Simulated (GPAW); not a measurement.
Two runs on ZrSeS (P3m1).

Symmetry: P3m1, No. 156, trigonal system. Conventional cell: a = 3.750 Å, b = 3.750 Å, c = 6.235 Å, α = 90.00°, β = 90.00°, γ = 120.00°. Nearest to Zr lie 3 S at 2.57 Å and 3 Se at 2.70 Å. Se has 3 Zr at 2.70 Å nearest. Nearest to S lie 3 Zr at 2.57 Å. Farther neighbours and most contacts between anions are not listed.

```xyz
3
Lattice="3.7500 0.0000 0.0000 -1.8750 3.2476 0.0000 0.0000 0.0000 6.2348" Properties=species:S:1:pos:R:3 pbc="T T T"
Zr    1.8750    1.0825    0.0780
Se    0.0000    2.1651    4.6972
S     0.0000    0.0000    1.4596
```

The cell and positions are those that the Materials Project relaxed with its own functionals (PBE, PBE+U or r2SCAN), kept fixed.

The first (GPAW, G0W0 on LDA, PAW, 3×3×2 mesh, 162 bands, screening to 96 eV, Godby-Needs plasmon pole) moved the gap on the mesh from 0.77 eV to 1.81 eV.

**Question.** What gap does the second give (GPAW, G0W0 on LDA, PAW, 3×3×2 mesh, 162 bands, screening to 96 eV, full frequency, Hilbert transform)?

1.81 eV, that is −0.004 eV from the first. These two treatments agree here; that need not hold for other pole counts or grids.

These stock PAW sets were not made for GW; the filled d or f shell of Se lies in the frozen core, which bears on start and correction.

In the G0W0 run levels were corrected at 2 k points alone, so a gap called «on the mesh» is the least over those, and an edge elsewhere would be missed.

Wall times in the study that this comes from, which may hold more runs than are used here (GPAW, LDA, ZrSeS, 3 atoms, cutoff 450 eV), all on 4 MPI ranks of Arm Neoverse V2, shared host:

| run | k-mesh | bands | screening cutoff | frequencies | wall time |
| --- | --- | --- | --- | --- | --- |
| SCF | 6×6×4 | – | – | – | 4.9 s |
| states at fixed density | 3×3×2 | 358 | – | – | 13 s |
| G0W0 | 3×3×2 | 162 | 96 eV | plasmon pole | 13 s |
| G0W0 | 3×3×2 | 162 | 96 eV | full frequency | 40 s |

Each time is that of one step. Some steps read the files of earlier runs, which need not all be listed here.

[Paths, hosts, dates, memory and timing lines, banners, echoed tables and standing remarks are left out of the program output.]

[Logs are printed without paths, hosts, clocks, repeated set-up lines and the standing remarks that a program may print on its own settings, such as how far it seeks lower states.]

[Runs of the session that timed out or met a known fault of the program may be left out.]

[Hosts, paths, dates, database ids (printed as entryN), source tags and the programs' standing remarks are cut or masked in the printed files.]
